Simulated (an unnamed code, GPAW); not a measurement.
# Accuracy in the optics of SrH2S2 (model structure), part 2 of 2

How far do the settings move the optical read-outs of SrH2S2 (model structure)? The structure is a model built here, which may or may not match a known phase. It was built so: All Ca replaced by Sr and O replaced by S in the P-3m1 structure of CaH2O2. The cell is first relaxed with the unnamed code.

GPAW 26.7.0; DFT, LDA, plane-wave PAW (GPAW data sets), scalar-relativistic, RPA, optical limit.

So far, electronic dielectric constant ε∞, mean over x, y and z (by symmetry where fewer were run): step 5 (dielectric function, RPA) 3.52.

### 8. Fewer bands

Transitions reach only as high as the empty bands summed, and the bands left out also lower the static response.

df.py reads:

```python
from gpaw.response.df import DielectricFunction

df = DielectricFunction('full.gpw', frequencies={'type': 'nonlinear', 'domega0': 0.03, 'omega2': 8},
                        ecut=30,
                        eta=0.2,
                        nbands=23,
                        txt='df.txt')
for direction in ['x']:
    df.get_dielectric_function(xc='RPA', direction=direction, filename=f'df_{direction}.csv')
```

On the command line:

```sh
$ OMP_NUM_THREADS=1 python df.py
```

Numbers of over 12 decimals in the logs are rounded to 6 here.

Output:

```text
Using integrator: PointIntegrator
NonLinearFrequencyDescriptor(from 0.000 to 45.181 eV, 452 points)
Nonperiodic BCs:  [False False False]
Using integrator: PointIntegrator
NonLinearFrequencyDescriptor(from 0.000 to 45.181 eV, 452 points)
Nonperiodic BCs:  [False False False]

Calculating chi0 body with:
    Ground state adapter containing:
    Number of spins: 1
    Number of kpoints: 864
    Number of irreducible kpoints: 100
    Number of completely occupied states: 12
    Number of partially occupied states: 12

    Linear response parametrization:
    q_c: [0.0, 0.0, 0.0]
[...]
Calculating chi0 optical extensions with:
    Ground state adapter containing:
    Number of spins: 1
    Number of kpoints: 864
    Number of irreducible kpoints: 100
    Number of completely occupied states: 12
    Number of partially occupied states: 12

    Linear response parametrization:
    Number of frequency points: 452
    Planewave cutoff: 30.0
    Number of bands: 23
    Number of planewaves: 41
    Broadening (eta): 0.2
Integrating chi0 head and wings.

Symmetries of q_c:
    Direct symmetries (Uq -> q): 12
    Indirect symmetries (TUq -> q): 0
In total 12 allowed symmetries.

100 groups of equivalent kpoints. 88.425926% reduction.

Integral kind: spectral function wings
```

Read-outs, printed or worked out from the files:

| Item | Value |
| --- | --- |
| electronic dielectric constant ε∞ along x | 3.541 |
| main peak of Im epsilon, first axis | 4.945 eV |

The runs together. The Im ε by photon energy; read off at these points:

| photon energy (eV) | base run | fewer bands |
| --- | --- | --- |
| 0.0 | 0 | 0 |
| 1.0 | 0.0290 | 0.0289 |
| 2.0 | 0.0764 | 0.0761 |
| 3.0 | 0.234 | 0.233 |
| 4.0 | 1.96 | 1.93 |
| 5.0 | 3.98 | 3.97 |
| 6.0 | 3.50 | 3.50 |
| 7.0 | 2.69 | 2.63 |
| 7.3 | 2.88 | 2.82 |
| 8.0 | 2.63 | - |
| 9.0 | 3.19 | - |
| 10.0 | 2.06 | - |
| 11.0 | 1.51 | - |
| 12.0 | 1.24 | - |
| 13.0 | 1.09 | - |
| 14.0 | 1.05 | - |
| 15.0 | 1.11 | - |
| 16.0 | 0.950 | - |
| 17.0 | 0.675 | - |
| 18.0 | 0.639 | - |
| 19.0 | 0.631 | - |
| 20.0 | 0.498 | - |
| 21.0 | 0.512 | - |

ε∞ along x goes from 3.63 to 3.54 and the main peak goes from 4.93 to 4.94 eV.

### 9. ALDA kernel

ALDA on top of RPA lets exchange and correlation respond too.

This step: DFT, LDA, plane-wave PAW (GPAW data sets), scalar-relativistic, linear-response TDDFT with the ALDA kernel, optical limit (GPAW 26.7.0).

df.py reads:

```python
from gpaw.response.df import DielectricFunction

df = DielectricFunction('full.gpw', frequencies={'type': 'nonlinear', 'domega0': 0.03, 'omega2': 8},
                        ecut=30,
                        eta=0.2,
                        nbands=46,
                        txt='df.txt')
for direction in ['x']:
    df.get_dielectric_function(xc='ALDA', direction=direction, filename=f'df_{direction}.csv')
```

On the command line:

```sh
$ OMP_NUM_THREADS=1 python df.py
```

Output:

```text
Using integrator: PointIntegrator
NonLinearFrequencyDescriptor(from 0.000 to 58.017 eV, 484 points)
Nonperiodic BCs:  [False False False]
Using integrator: PointIntegrator
NonLinearFrequencyDescriptor(from 0.000 to 58.017 eV, 484 points)
Nonperiodic BCs:  [False False False]

Calculating chi0 body with:
    Ground state adapter containing:
    Number of spins: 1
    Number of kpoints: 864
    Number of irreducible kpoints: 100
    Number of completely occupied states: 12
    Number of partially occupied states: 12

    Linear response parametrization:
    q_c: [0.0, 0.0, 0.0]
[...]
Calculating chi0 optical extensions with:
    Ground state adapter containing:
    Number of spins: 1
    Number of kpoints: 864
    Number of irreducible kpoints: 100
    Number of completely occupied states: 12
    Number of partially occupied states: 12

    Linear response parametrization:
    Number of frequency points: 484
    Planewave cutoff: 30.0
    Number of bands: 46
    Number of planewaves: 41
    Broadening (eta): 0.2
Integrating chi0 head and wings.

Symmetries of q_c:
    Direct symmetries (Uq -> q): 12
    Indirect symmetries (TUq -> q): 0
In total 12 allowed symmetries.

100 groups of equivalent kpoints. 88.425926% reduction.

Integral kind: spectral function wings
```

Read-outs, printed or worked out from the files:

| Quantity | Value |
| --- | --- |
| electronic dielectric constant ε∞ along x | 3.779 |
| main peak of Im epsilon, first axis | 4.870 eV |

The runs together. The Im ε by photon energy; read off at these points:

| photon energy (eV) | base run | ALDA kernel |
| --- | --- | --- |
| 0.00 | 0 | 0 |
| 0.50 | 0.0136 | 0.0146 |
| 1.00 | 0.0290 | 0.0310 |
| 1.50 | 0.0484 | 0.0519 |
| 2.00 | 0.0764 | 0.0823 |
| 2.50 | 0.124 | 0.135 |
| 3.00 | 0.234 | 0.255 |
| 3.50 | 0.739 | 0.810 |
| 4.00 | 1.96 | 2.21 |
| 4.50 | 3.01 | 3.39 |
| 4.89 | 4.00 | 4.32 |
| 4.93 | 4.02 | 4.28 |
| 5.00 | 3.98 | 4.17 |
| 5.50 | 3.75 | 3.79 |
| 6.00 | 3.50 | 3.43 |
| 6.50 | 2.67 | 2.57 |
| 7.00 | 2.69 | 2.82 |
| 7.27 | 2.88 | 3.05 |
| 7.50 | 2.71 | 2.86 |
| 8.00 | 2.63 | 2.79 |
| 8.50 | 3.03 | 3.15 |
| 8.89 | 3.23 | 3.36 |
| 9.00 | 3.19 | 3.33 |
| 9.50 | 2.67 | 2.71 |
| 10.00 | 2.06 | 2.17 |
| 10.50 | 1.73 | 1.87 |
| 11.00 | 1.51 | 1.66 |
| 11.50 | 1.23 | 1.35 |
| 12.00 | 1.24 | 1.37 |
| 12.50 | 1.17 | 1.30 |
| 13.00 | 1.09 | 1.24 |
| 13.50 | 1.01 | 1.20 |
| 14.00 | 1.05 | 1.28 |
| 14.50 | 1.14 | 1.34 |
| 15.00 | 1.11 | 1.26 |
| 15.50 | 1.04 | 1.11 |
| 16.00 | 0.950 | 0.963 |
| 16.50 | 0.817 | 0.848 |
| 17.00 | 0.675 | 0.728 |
| 17.50 | 0.660 | 0.737 |
| 18.00 | 0.639 | 0.693 |
| 18.50 | 0.661 | 0.739 |
| 19.00 | 0.631 | 0.687 |
| 19.50 | 0.548 | 0.605 |
| 20.00 | 0.498 | 0.597 |
| 20.50 | 0.526 | 0.631 |
| 21.00 | 0.512 | 0.626 |

ε∞ along x goes from 3.63 to 3.78 and the main peak goes from 4.93 to 4.87 eV.

### 10. Runs side by side

Missteps, static runs and runs along another axis are left out of this table.

Results by setting:

| no. | run | electronic dielectric constant ε∞ along x | main peak of Im epsilon, first axis (eV) |
| --- | --- | --- | --- |
| 1 | dielectric function, RPA | 3.633 | 4.934 |
| 2 | tetrahedron sum | 3.617 | 4.974 |
| 3 | fewer bands | 3.541 | 4.945 |
| 4 | ALDA kernel | 3.779 | 4.870 |

### 11. What came out

| Quantity | Value |
| --- | --- |
| electronic dielectric constant ε∞, mean over x, y and z (by symmetry where fewer were run) (RPA) | 3.52 |
| main peak of Im epsilon, first axis | 4.93 eV |

In words: ε∞, missteps apart, moves most in “ALDA kernel, E ∥ x” (+4 %) and “fewer bands, E ∥ x” (-3 %). It changes by under 1 % in “tetrahedron sum, E ∥ x”. On the mesh the gap is 2.98 eV and the least direct gap 3.49 eV, so on this mesh the band edges lie at different points. Across the runs of step 10 the electronic dielectric constant ε∞ along x runs from 3.54 (fewer bands) to 3.78 (ALDA kernel). In the base spectrum excitons and phonon-assisted transitions are missing; LDA gaps are as a rule too small, which pulls the onset down and ε∞ up. The sum runs over mesh points, so small or evenly spaced maxima can still be ripples of the mesh. The curves end at 21 eV, about where the summed bands run out.

[Machine, clock and banner lines and Python warnings are left out of the logs.]

[Logs are printed without paths, hosts, clocks, repeated set-up lines and the standing remarks that a program may print on its own settings, such as how far it seeks lower states.]

[Hosts, paths, dates, database ids (printed as entryN), source tags and the programs' standing remarks are cut or masked in the printed files.]
